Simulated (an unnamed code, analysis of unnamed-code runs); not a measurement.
# BN (F-43m): Ca_B, q = 0

How does the lattice of BN (F-43m) respond to Ca_B at charge 0, and which states lie at the filling edge? The model is a cell of 216 host atoms with 1 B taken out and 1 Ca put in.

Method: plane-wave PAW DFT, r2SCAN; relaxation and single points of a defect supercell, in the unnamed code.

**1. The structure**

The cell holds 216 atoms: 107 B, 108 N and 1 Ca. Its edges and angles: a = 10.829 Å, b = 10.829 Å, c = 10.829 Å, α = 90.0°, β = 90.0°, γ = 90.0°. It derives from BN (space group F-43m). Nearest the centre at fractional (0.500, 0.500, 0.667): Ca116 at 0.00 Å, N109 at 1.56 Å, N112 at 1.56 Å, N118 at 1.56 Å, N119 at 1.56 Å, B209 at 2.55 Å, B178 at 2.55 Å, B131 at 2.55 Å.

Known beforehand: the electronic dielectric constant, 4.63, and the static one, 6.92, computed on the host (DFPT, PBEsol, on the r2SCAN cell), and a cell off the functional's own equilibrium shifts the ionic part.

The cell's shortest repeat is 10.8 Å.

The run is spin-polarised, with the moment locked to 1 μB.

**2. Relaxation, r2SCAN**

Each atom starts 0.05 Å or so off its site in a random direction: a symmetric start keeps its symmetry, and would miss off-centre moves and Jahn–Teller distortions. Forces are taken at the zone centre alone. The electron count is odd, so at least one spin is unpaired; this run locks the moment at 1 μB.

Input file q0_M1.relax_smeared/input.yaml:

```yaml
crystal:
  lattice:
    - [10.82922897, 0.0, 0.0]
    - [0.0, 0.0, -10.82922897]
    - [0.0, 10.82922897, 0.0]
  atoms:
    - { symbol: B, position: [0.0, 0.0, 0.0] }
    - { symbol: B, position: [0.0, 0.16666667, 0.16666667] }
    - { symbol: B, position: [0.16666667, 0.0, 0.16666667] }
    - { symbol: B, position: [0.16666667, 0.16666667, 0.0] }
    - { symbol: "N", position: [0.08333333, 0.08333333, 0.25] }
    - { symbol: "N", position: [0.08333333, 0.25, 0.08333333] }
    - { symbol: "N", position: [0.25, 0.08333333, 0.08333333] }
    - { symbol: "N", position: [0.25, 0.25, 0.25] }
    - { symbol: B, position: [0.0, 0.0, 0.33333333] }
    - { symbol: B, position: [0.0, 0.16666667, 0.5] }
    - { symbol: B, position: [0.16666667, 0.0, 0.5] }
    - { symbol: B, position: [0.16666667, 0.16666667, 0.33333333] }
    - { symbol: "N", position: [0.08333333, 0.08333333, 0.58333333] }
    - { symbol: "N", position: [0.08333333, 0.25, 0.41666667] }
    - { symbol: "N", position: [0.25, 0.08333333, 0.41666667] }
    - { symbol: "N", position: [0.25, 0.25, 0.58333333] }
    - { symbol: B, position: [0.0, 0.0, 0.66666667] }
    - { symbol: B, position: [0.0, 0.16666667, 0.83333333] }
    - { symbol: B, position: [0.16666667, 0.0, 0.83333333] }
    - { symbol: B, position: [0.16666667, 0.16666667, 0.66666667] }
    - { symbol: "N", position: [0.08333333, 0.08333333, 0.91666667] }
    - { symbol: "N", position: [0.08333333, 0.25, 0.75] }
    - { symbol: "N", position: [0.25, 0.08333333, 0.75] }
    - { symbol: "N", position: [0.25, 0.25, 0.91666667] }
    - { symbol: B, position: [0.0, 0.33333333, 0.0] }
    - { symbol: B, position: [0.0, 0.5, 0.16666667] }
    - { symbol: B, position: [0.16666667, 0.33333333, 0.16666667] }
    - { symbol: B, position: [0.16666667, 0.5, 0.0] }
    - { symbol: "N", position: [0.08333333, 0.41666667, 0.25] }
    - { symbol: "N", position: [0.08333333, 0.58333333, 0.08333333] }
    - { symbol: "N", position: [0.25, 0.41666667, 0.08333333] }
    - { symbol: "N", position: [0.25, 0.58333333, 0.25] }
    - { symbol: B, position: [0.0, 0.33333333, 0.33333333] }
    - { symbol: B, position: [0.0, 0.5, 0.5] }
    - { symbol: B, position: [0.16666667, 0.33333333, 0.5] }
    - { symbol: B, position: [0.16666667, 0.5, 0.33333333] }
    - { symbol: "N", position: [0.08333333, 0.41666667, 0.58333333] }
    - { symbol: "N", position: [0.08333333, 0.58333333, 0.41666667] }
    - { symbol: "N", position: [0.25, 0.41666667, 0.41666667] }
    - { symbol: "N", position: [0.25, 0.58333333, 0.58333333] }
    - { symbol: B, position: [0.0, 0.33333333, 0.66666667] }
    - { symbol: B, position: [0.0, 0.5, 0.83333333] }
    - { symbol: B, position: [0.16666667, 0.33333333, 0.83333333] }
    - { symbol: B, position: [0.16666667, 0.5, 0.66666667] }
    - { symbol: "N", position: [0.08333333, 0.41666667, 0.91666667] }
    - { symbol: "N", position: [0.08333333, 0.58333333, 0.75] }
    - { symbol: "N", position: [0.25, 0.41666667, 0.75] }
    - { symbol: "N", position: [0.25, 0.58333333, 0.91666667] }
    - { symbol: B, position: [0.0, 0.66666667, 0.0] }
    - { symbol: B, position: [0.0, 0.83333333, 0.16666667] }
    - { symbol: B, position: [0.16666667, 0.66666667, 0.16666667] }
    - { symbol: B, position: [0.16666667, 0.83333333, 0.0] }
    - { symbol: "N", position: [0.08333333, 0.75, 0.25] }
    - { symbol: "N", position: [0.08333333, 0.91666667, 0.08333333] }
    - { symbol: "N", position: [0.25, 0.75, 0.08333333] }
    - { symbol: "N", position: [0.25, 0.91666667, 0.25] }
    - { symbol: B, position: [0.0, 0.66666667, 0.33333333] }
    - { symbol: B, position: [0.0, 0.83333333, 0.5] }
    - { symbol: B, position: [0.16666667, 0.66666667, 0.5] }
    - { symbol: B, position: [0.16666667, 0.83333333, 0.33333333] }
    - { symbol: "N", position: [0.08333333, 0.75, 0.58333333] }
    - { symbol: "N", position: [0.08333333, 0.91666667, 0.41666667] }
    - { symbol: "N", position: [0.25, 0.75, 0.41666667] }
    - { symbol: "N", position: [0.25, 0.91666667, 0.58333333] }
    - { symbol: B, position: [0.0, 0.66666667, 0.66666667] }
    - { symbol: B, position: [0.0, 0.83333333, 0.83333333] }
    - { symbol: B, position: [0.16666667, 0.66666667, 0.83333333] }
    - { symbol: B, position: [0.16666667, 0.83333333, 0.66666667] }
    - { symbol: "N", position: [0.08333333, 0.75, 0.91666667] }
    - { symbol: "N", position: [0.08333333, 0.91666667, 0.75] }
    - { symbol: "N", position: [0.25, 0.75, 0.75] }
    - { symbol: "N", position: [0.25, 0.91666667, 0.91666667] }
    - { symbol: B, position: [0.33333333, 0.0, 0.0] }
    - { symbol: B, position: [0.33333333, 0.16666667, 0.16666667] }
    - { symbol: B, position: [0.5, 0.0, 0.16666667] }
    - { symbol: B, position: [0.5, 0.16666667, 0.0] }
    - { symbol: "N", position: [0.41666667, 0.08333333, 0.25] }
    - { symbol: "N", position: [0.41666667, 0.25, 0.08333333] }
    - { symbol: "N", position: [0.58333333, 0.08333333, 0.08333333] }
    - { symbol: "N", position: [0.58333333, 0.25, 0.25] }
    - { symbol: B, position: [0.33333333, 0.0, 0.33333333] }
    - { symbol: B, position: [0.33333333, 0.16666667, 0.5] }
    - { symbol: B, position: [0.5, 0.0, 0.5] }
    - { symbol: B, position: [0.5, 0.16666667, 0.33333333] }
    - { symbol: "N", position: [0.41666667, 0.08333333, 0.58333333] }
    - { symbol: "N", position: [0.41666667, 0.25, 0.41666667] }
    - { symbol: "N", position: [0.58333333, 0.08333333, 0.41666667] }
    - { symbol: "N", position: [0.58333333, 0.25, 0.58333333] }
    - { symbol: B, position: [0.33333333, 0.0, 0.66666667] }
    - { symbol: B, position: [0.33333333, 0.16666667, 0.83333333] }
    - { symbol: B, position: [0.5, 0.0, 0.83333333] }
    - { symbol: B, position: [0.5, 0.16666667, 0.66666667] }
    - { symbol: "N", position: [0.41666667, 0.08333333, 0.91666667] }
    - { symbol: "N", position: [0.41666667, 0.25, 0.75] }
    - { symbol: "N", position: [0.58333333, 0.08333333, 0.75] }
    - { symbol: "N", position: [0.58333333, 0.25, 0.91666667] }
    - { symbol: B, position: [0.33333333, 0.33333333, 0.0] }
    - { symbol: B, position: [0.33333333, 0.5, 0.16666667] }
    - { symbol: B, position: [0.5, 0.33333333, 0.16666667] }
    - { symbol: B, position: [0.5, 0.5, 0.0] }
    - { symbol: "N", position: [0.41666667, 0.41666667, 0.25] }
    - { symbol: "N", position: [0.41666667, 0.58333333, 0.08333333] }
    - { symbol: "N", position: [0.58333333, 0.41666667, 0.08333333] }
    - { symbol: "N", position: [0.58333333, 0.58333333, 0.25] }
    - { symbol: B, position: [0.33333333, 0.33333333, 0.33333333] }
    - { symbol: B, position: [0.33333333, 0.5, 0.5] }
    - { symbol: B, position: [0.5, 0.33333333, 0.5] }
    - { symbol: B, position: [0.5, 0.5, 0.33333333] }
    - { symbol: "N", position: [0.41666667, 0.41666667, 0.58333333] }
    - { symbol: "N", position: [0.41666667, 0.58333333, 0.41666667] }
    - { symbol: "N", position: [0.58333333, 0.41666667, 0.41666667] }
    - { symbol: "N", position: [0.58333333, 0.58333333, 0.58333333] }
    - { symbol: B, position: [0.33333333, 0.33333333, 0.66666667] }
    - { symbol: B, position: [0.33333333, 0.5, 0.83333333] }
    - { symbol: B, position: [0.5, 0.33333333, 0.83333333] }
    - { symbol: Ca, position: [0.5, 0.5, 0.66666667] }
    - { symbol: "N", position: [0.41666667, 0.41666667, 0.91666667] }
    - { symbol: "N", position: [0.41666667, 0.58333333, 0.75] }
    - { symbol: "N", position: [0.58333333, 0.41666667, 0.75] }
    - { symbol: "N", position: [0.58333333, 0.58333333, 0.91666667] }
    - { symbol: B, position: [0.33333333, 0.66666667, 0.0] }
    - { symbol: B, position: [0.33333333, 0.83333333, 0.16666667] }
    - { symbol: B, position: [0.5, 0.66666667, 0.16666667] }
    - { symbol: B, position: [0.5, 0.83333333, 0.0] }
    - { symbol: "N", position: [0.41666667, 0.75, 0.25] }
    - { symbol: "N", position: [0.41666667, 0.91666667, 0.08333333] }
    - { symbol: "N", position: [0.58333333, 0.75, 0.08333333] }
    - { symbol: "N", position: [0.58333333, 0.91666667, 0.25] }
    - { symbol: B, position: [0.33333333, 0.66666667, 0.33333333] }
    - { symbol: B, position: [0.33333333, 0.83333333, 0.5] }
    - { symbol: B, position: [0.5, 0.66666667, 0.5] }
    - { symbol: B, position: [0.5, 0.83333333, 0.33333333] }
    - { symbol: "N", position: [0.41666667, 0.75, 0.58333333] }
    - { symbol: "N", position: [0.41666667, 0.91666667, 0.41666667] }
    - { symbol: "N", position: [0.58333333, 0.75, 0.41666667] }
    - { symbol: "N", position: [0.58333333, 0.91666667, 0.58333333] }
    - { symbol: B, position: [0.33333333, 0.66666667, 0.66666667] }
    - { symbol: B, position: [0.33333333, 0.83333333, 0.83333333] }
    - { symbol: B, position: [0.5, 0.66666667, 0.83333333] }
    - { symbol: B, position: [0.5, 0.83333333, 0.66666667] }
    - { symbol: "N", position: [0.41666667, 0.75, 0.91666667] }
    - { symbol: "N", position: [0.41666667, 0.91666667, 0.75] }
    - { symbol: "N", position: [0.58333333, 0.75, 0.75] }
    - { symbol: "N", position: [0.58333333, 0.91666667, 0.91666667] }
    - { symbol: B, position: [0.66666667, 0.0, 0.0] }
    - { symbol: B, position: [0.66666667, 0.16666667, 0.16666667] }
    - { symbol: B, position: [0.83333333, 0.0, 0.16666667] }
    - { symbol: B, position: [0.83333333, 0.16666667, 0.0] }
    - { symbol: "N", position: [0.75, 0.08333333, 0.25] }
    - { symbol: "N", position: [0.75, 0.25, 0.08333333] }
    - { symbol: "N", position: [0.91666667, 0.08333333, 0.08333333] }
    - { symbol: "N", position: [0.91666667, 0.25, 0.25] }
    - { symbol: B, position: [0.66666667, 0.0, 0.33333333] }
    - { symbol: B, position: [0.66666667, 0.16666667, 0.5] }
    - { symbol: B, position: [0.83333333, 0.0, 0.5] }
    - { symbol: B, position: [0.83333333, 0.16666667, 0.33333333] }
    - { symbol: "N", position: [0.75, 0.08333333, 0.58333333] }
    - { symbol: "N", position: [0.75, 0.25, 0.41666667] }
    - { symbol: "N", position: [0.91666667, 0.08333333, 0.41666667] }
    - { symbol: "N", position: [0.91666667, 0.25, 0.58333333] }
    - { symbol: B, position: [0.66666667, 0.0, 0.66666667] }
    - { symbol: B, position: [0.66666667, 0.16666667, 0.83333333] }
    - { symbol: B, position: [0.83333333, 0.0, 0.83333333] }
    - { symbol: B, position: [0.83333333, 0.16666667, 0.66666667] }
    - { symbol: "N", position: [0.75, 0.08333333, 0.91666667] }
    - { symbol: "N", position: [0.75, 0.25, 0.75] }
    - { symbol: "N", position: [0.91666667, 0.08333333, 0.75] }
    - { symbol: "N", position: [0.91666667, 0.25, 0.91666667] }
    - { symbol: B, position: [0.66666667, 0.33333333, 0.0] }
    - { symbol: B, position: [0.66666667, 0.5, 0.16666667] }
    - { symbol: B, position: [0.83333333, 0.33333333, 0.16666667] }
    - { symbol: B, position: [0.83333333, 0.5, 0.0] }
    - { symbol: "N", position: [0.75, 0.41666667, 0.25] }
    - { symbol: "N", position: [0.75, 0.58333333, 0.08333333] }
    - { symbol: "N", position: [0.91666667, 0.41666667, 0.08333333] }
    - { symbol: "N", position: [0.91666667, 0.58333333, 0.25] }
    - { symbol: B, position: [0.66666667, 0.33333333, 0.33333333] }
    - { symbol: B, position: [0.66666667, 0.5, 0.5] }
    - { symbol: B, position: [0.83333333, 0.33333333, 0.5] }
    - { symbol: B, position: [0.83333333, 0.5, 0.33333333] }
    - { symbol: "N", position: [0.75, 0.41666667, 0.58333333] }
    - { symbol: "N", position: [0.75, 0.58333333, 0.41666667] }
    - { symbol: "N", position: [0.91666667, 0.41666667, 0.41666667] }
    - { symbol: "N", position: [0.91666667, 0.58333333, 0.58333333] }
    - { symbol: B, position: [0.66666667, 0.33333333, 0.66666667] }
    - { symbol: B, position: [0.66666667, 0.5, 0.83333333] }
    - { symbol: B, position: [0.83333333, 0.33333333, 0.83333333] }
    - { symbol: B, position: [0.83333333, 0.5, 0.66666667] }
    - { symbol: "N", position: [0.75, 0.41666667, 0.91666667] }
    - { symbol: "N", position: [0.75, 0.58333333, 0.75] }
    - { symbol: "N", position: [0.91666667, 0.41666667, 0.75] }
    - { symbol: "N", position: [0.91666667, 0.58333333, 0.91666667] }
    - { symbol: B, position: [0.66666667, 0.66666667, 0.0] }
    - { symbol: B, position: [0.66666667, 0.83333333, 0.16666667] }
    - { symbol: B, position: [0.83333333, 0.66666667, 0.16666667] }
    - { symbol: B, position: [0.83333333, 0.83333333, 0.0] }
    - { symbol: "N", position: [0.75, 0.75, 0.25] }
    - { symbol: "N", position: [0.75, 0.91666667, 0.08333333] }
    - { symbol: "N", position: [0.91666667, 0.75, 0.08333333] }
    - { symbol: "N", position: [0.91666667, 0.91666667, 0.25] }
    - { symbol: B, position: [0.66666667, 0.66666667, 0.33333333] }
    - { symbol: B, position: [0.66666667, 0.83333333, 0.5] }
    - { symbol: B, position: [0.83333333, 0.66666667, 0.5] }
    - { symbol: B, position: [0.83333333, 0.83333333, 0.33333333] }
    - { symbol: "N", position: [0.75, 0.75, 0.58333333] }
    - { symbol: "N", position: [0.75, 0.91666667, 0.41666667] }
    - { symbol: "N", position: [0.91666667, 0.75, 0.41666667] }
    - { symbol: "N", position: [0.91666667, 0.91666667, 0.58333333] }
    - { symbol: B, position: [0.66666667, 0.66666667, 0.66666667] }
    - { symbol: B, position: [0.66666667, 0.83333333, 0.83333333] }
    - { symbol: B, position: [0.83333333, 0.66666667, 0.83333333] }
    - { symbol: B, position: [0.83333333, 0.83333333, 0.66666667] }
    - { symbol: "N", position: [0.75, 0.75, 0.91666667] }
    - { symbol: "N", position: [0.75, 0.91666667, 0.75] }
    - { symbol: "N", position: [0.91666667, 0.75, 0.75] }
    - { symbol: "N", position: [0.91666667, 0.91666667, 0.91666667] }
  host:
    repeats: [3, 3, 3]
    atoms:
      - { symbol: B, position: [0.0, 0.0, 0.0] }
      - { symbol: B, position: [0.0, 0.5, 0.5] }
      # ... 6 more atoms of the perfect host
basis:
  ecutwfc: 500
  xc_grid: 2
hamiltonian:
  xc: r2scan
kpoints:
  mp_grid: { grid: [1, 1, 1] }
magnetization:
  spin_polarized: true
  initial_magnetization: 1
  spin_locking: { lock_magnetization: hard }
scf:
  occupations: { method: fermi_dirac, width: 0.01 }
  max_iter: 60
output:
  forces: true
  charged_corrections:
    epsilon: 4.63
    static_epsilon: 6.92
    defect_position: [0.5, 0.5, 0.666667]
relax:
  f_tol: 0.01
  max_steps: 80
  random_displacement: { amplitude: 0.05, seed: 6371 }
checkpoint:
  write: "../q0_M1.relax_smeared.run"
  compress: false
  write_wavefunctions: true
  write_every: 100000
```

Launch:

```sh
> dft run input.yaml --threads 12 --pin off --max-ram 56524MiB --backend cuda --events-out ev --progress --plain --runs-dir out
```

Numbers of over 12 decimals in the logs are rounded to 6 here.

The program printed:

```text
[... repeated set-up lines and file paths are left out, and long positions are rounded to six places ...]
Warning: This run holds its total moment fixed (magnetization.spin_locking.lock_magnetization: hard) and mixes its density by anderson or broyden (scf.mixing.algorithm, typed or taken by auto). [...]
Engine: dft, aarch64-unknown-linux-gnu
Pseudopotentials: kind: paw
Pseudopotential: B, paw, valence charge 3, recommended cutoff 500 eV (meta_gga), B.paw
Pseudopotential: N, paw, valence charge 5, recommended cutoff 500 eV (meta_gga), N.paw
Pseudopotential: Ca, paw, valence charge 10, recommended cutoff 500 eV (meta_gga), Ca.paw
Functional definition: r2SCAN
  parameter k0 = 0.174
  parameter k1 = 0.065
  parameter a1 = 4.9479
  exchange = r2scan_x(k0 = k0, k1 = k1, a1 = a1)
  correlation = r2scan_c
[...]
Crystal: 216 atoms, lattice volume = 1269.968 Å³
Basis set: ecut = 500 eV, 32231 PW (Γ), exchange–correlation on 160×160×160 points (8 copies of the dense FFT grid, shifted against one another)
Bands: 652, of which v1, the nominal top of the filled ones, is band 436 counted from 1 (435 counted from 0)
Symmetry: 1 space group operations
k-points: 1
Non-local potential: B, projectors of the file, l = 0: 2, l = 1: 2, l = 2: 1
Non-local potential: N, projectors of the file, l = 0: 2, l = 1: 2, l = 2: 1
Non-local potential: Ca, projectors of the file, l = 0: 3, l = 1: 2, l = 2: 2
PAW form: soft (Blöchl's): semilocal exchange-correlation on the pseudo side does not see the compensation charge
PAW frozen core: B, regenerated for the run's functional (the file was generated under x = pbe(κ = 0.804, μ = 0.219515), c = pbe(β = 0.066725))
PAW frozen core: N, regenerated for the run's functional (the file was generated under x = pbe(κ = 0.804, μ = 0.219515), c = pbe(β = 0.066725))
PAW frozen core: Ca, regenerated for the run's functional (the file was generated under x = pbe(κ = 0.804, μ = 0.219515), c = pbe(β = 0.066725))
PAW one-centre angular grid: B, 302 points (default); XC on 160 Gauss nodes
PAW one-centre angular grid: N, 302 points (default); XC on 160 Gauss nodes
PAW one-centre angular grid: Ca, 302 points (default); XC on 160 Gauss nodes
Initial density: superposition of atomic densities (chi_scale 0.1, normalization cell, long waves kept (reshape's long-wave potential 0.41 eV rms))
Starting moments: Σ|m| = 1 μB on 216 of 216 sites
Initial wavefunctions: pseudopotential atomic-orbital guess
[...]
Functional: x = r2scan, c = r2scan; τ floored in thin density (d = 2e-4 eV/Å³)
SCF iter   1: F=—  HF=-60431.949727 eV  |F-HF|=—  |Δ(HF+E_count)|=         —  Δρ=7.67e-2 (↑7.67e-2 ↓7.61e-2)  dr2=3.11e2  dr2_τ=1.48e1  dr2_m=1.10e-2  M=1.000 μB ∫|m|=1.001 μB  β_m=1.20  ethr=3.10e-3  ⟨swp⟩=8.0  Hψ=6152  notcnv=0  defer=345
preconditioner: auto → Resta (q_TF=auto, 2.562 Å⁻¹)  ε∞=3.6  [insulator: Δε(μ)=0.063 eV  Ē_g=19.084 eV  σ=0.010 eV  W_gap=0.92  n_scr=364 (ndim 8)  ℏωp=30.6 eV  f_vac=0.000  D(μ)=7.80/eV (n_scr^D=26)  ε∞_Penn≈3.6]
spin=Collinear: Resta preconditioning applied to the charge; magnetization (m = ρ↑ − ρ↓) channel mixes plain (no charge-response kernel on spin).
SCF iter   2: F=—  HF=-60387.381194 eV  |F-HF|=—  |Δ(HF+E_count)|=    4.46e1  Δρ=4.86e-2 (↑4.86e-2 ↓4.85e-2)  dr2=1.16e2  dr2_τ=8.63e-1  dr2_m=7.25e-4  M=1.000 μB ∫|m|=1.150 μB  β_m=1.20  ethr=3.10e-3  ⟨swp⟩=4.0  Hψ=2396  notcnv=0  defer=422  κ⁻¹=1.0e0(r=1)
[...]
SCF 1 converged in 15 iterations: F = -60378.650778 eV  dr2 = 3.16e-7
[...]
SCF 2 converged in 10 iterations: F = -60397.128045 eV  dr2 = 1.19e-5
[...]
SCF 3 converged in 9 iterations: F = -60404.562363 eV  dr2 = 4.32e-5
[...]
SCF 4 converged in 9 iterations: F = -60406.002982 eV  dr2 = 3.56e-5
[...]
SCF 5 converged in 8 iterations: F = -60406.038956 eV  dr2 = 3.70e-6
[...]
SCF 6 converged in 9 iterations: F = -60406.039986 eV  dr2 = 3.83e-8
[...]
SCF 7 converged in 9 iterations: F = -60406.040707 eV  dr2 = 1.87e-8
[...]
SCF 8 converged in 12 iterations: F = -60406.041331 eV  dr2 = 4.62e-9
[...]
SCF 9 converged in 9 iterations: F = -60406.041562 eV  dr2 = 3.74e-8
[...]
SCF 10 converged in 8 iterations: F = -60406.041660 eV  dr2 = 2.98e-8
[...]
SCF 11 converged in 8 iterations: F = -60406.041694 eV  dr2 = 8.42e-9
[...]
SCF 12 converged in 2 iterations: F = -60406.041695 eV  dr2 = 4.39e-9
[...]
- { symbol: N, position: [0.916963, 0.083357, 0.416375] }
    - { symbol: N, position: [0.917214, 0.249460, 0.583130] }
    - { symbol: B, position: [0.667018, 9.916818122172397e-5, 0.666743] }
    - { symbol: B, position: [0.667710, 0.165154, 0.834316] }
    - { symbol: B, position: [0.833630, -0.000176, 0.833699] }
    - { symbol: B, position: [0.834899, 0.165110, 0.667075] }
    - { symbol: N, position: [0.750672, 0.082436, 0.917276] }
    - { symbol: N, position: [0.754052, 0.245909, 0.750301] }
    - { symbol: N, position: [0.917501, 0.082379, 0.750205] }
    - { symbol: N, position: [0.917369, 0.249191, 0.917313] }
    - { symbol: B, position: [0.667505, 0.331953, 0.001353] }
    - { symbol: B, position: [0.667134, 0.499713, 0.166292] }
    - { symbol: B, position: [0.833819, 0.332739, 0.166670] }
    - { symbol: B, position: [0.834756, 0.499321, 0.001357] }
    - { symbol: N, position: [0.750805, 0.416248, 0.249245] }
    - { symbol: N, position: [0.750338, 0.583369, 0.083295] }
[...]
- { symbol: B, position: [0.674307, 0.671530, 0.662306] }
    - { symbol: B, position: [0.666871, 0.833016, 0.833475] }
    - { symbol: B, position: [0.833376, 0.666415, 0.833215] }
    - { symbol: B, position: [0.835896, 0.835733, 0.666525] }
    - { symbol: N, position: [0.749804, 0.749620, 0.916406] }
    - { symbol: N, position: [0.750300, 0.916593, 0.750114] }
    - { symbol: N, position: [0.916983, 0.750395, 0.750135] }
    - { symbol: N, position: [0.916505, 0.916677, 0.916944] }
```

Run time: 24 s. Hardware: 1 × NVIDIA GB200 with 12 threads of Arm Neoverse V2, shared host; peak memory 2.9 GiB; 84 s of CPU time.

[end of part 1 of 2]

[Logs are printed without paths, hosts, clocks, repeated set-up lines and the standing remarks that a program may print on its own settings, such as how far it seeks lower states.]

[Hosts, paths, dates, database ids (printed as entryN), source tags and the programs' standing remarks are cut or masked in the printed files.]

[A defect's name tells the site on which it was built; relaxed atoms can leave that site.]

[For some hosts the program warned that the k-mesh of the response run may be too coarse for force constants and the static dielectric constant; such warnings are not shown here.]
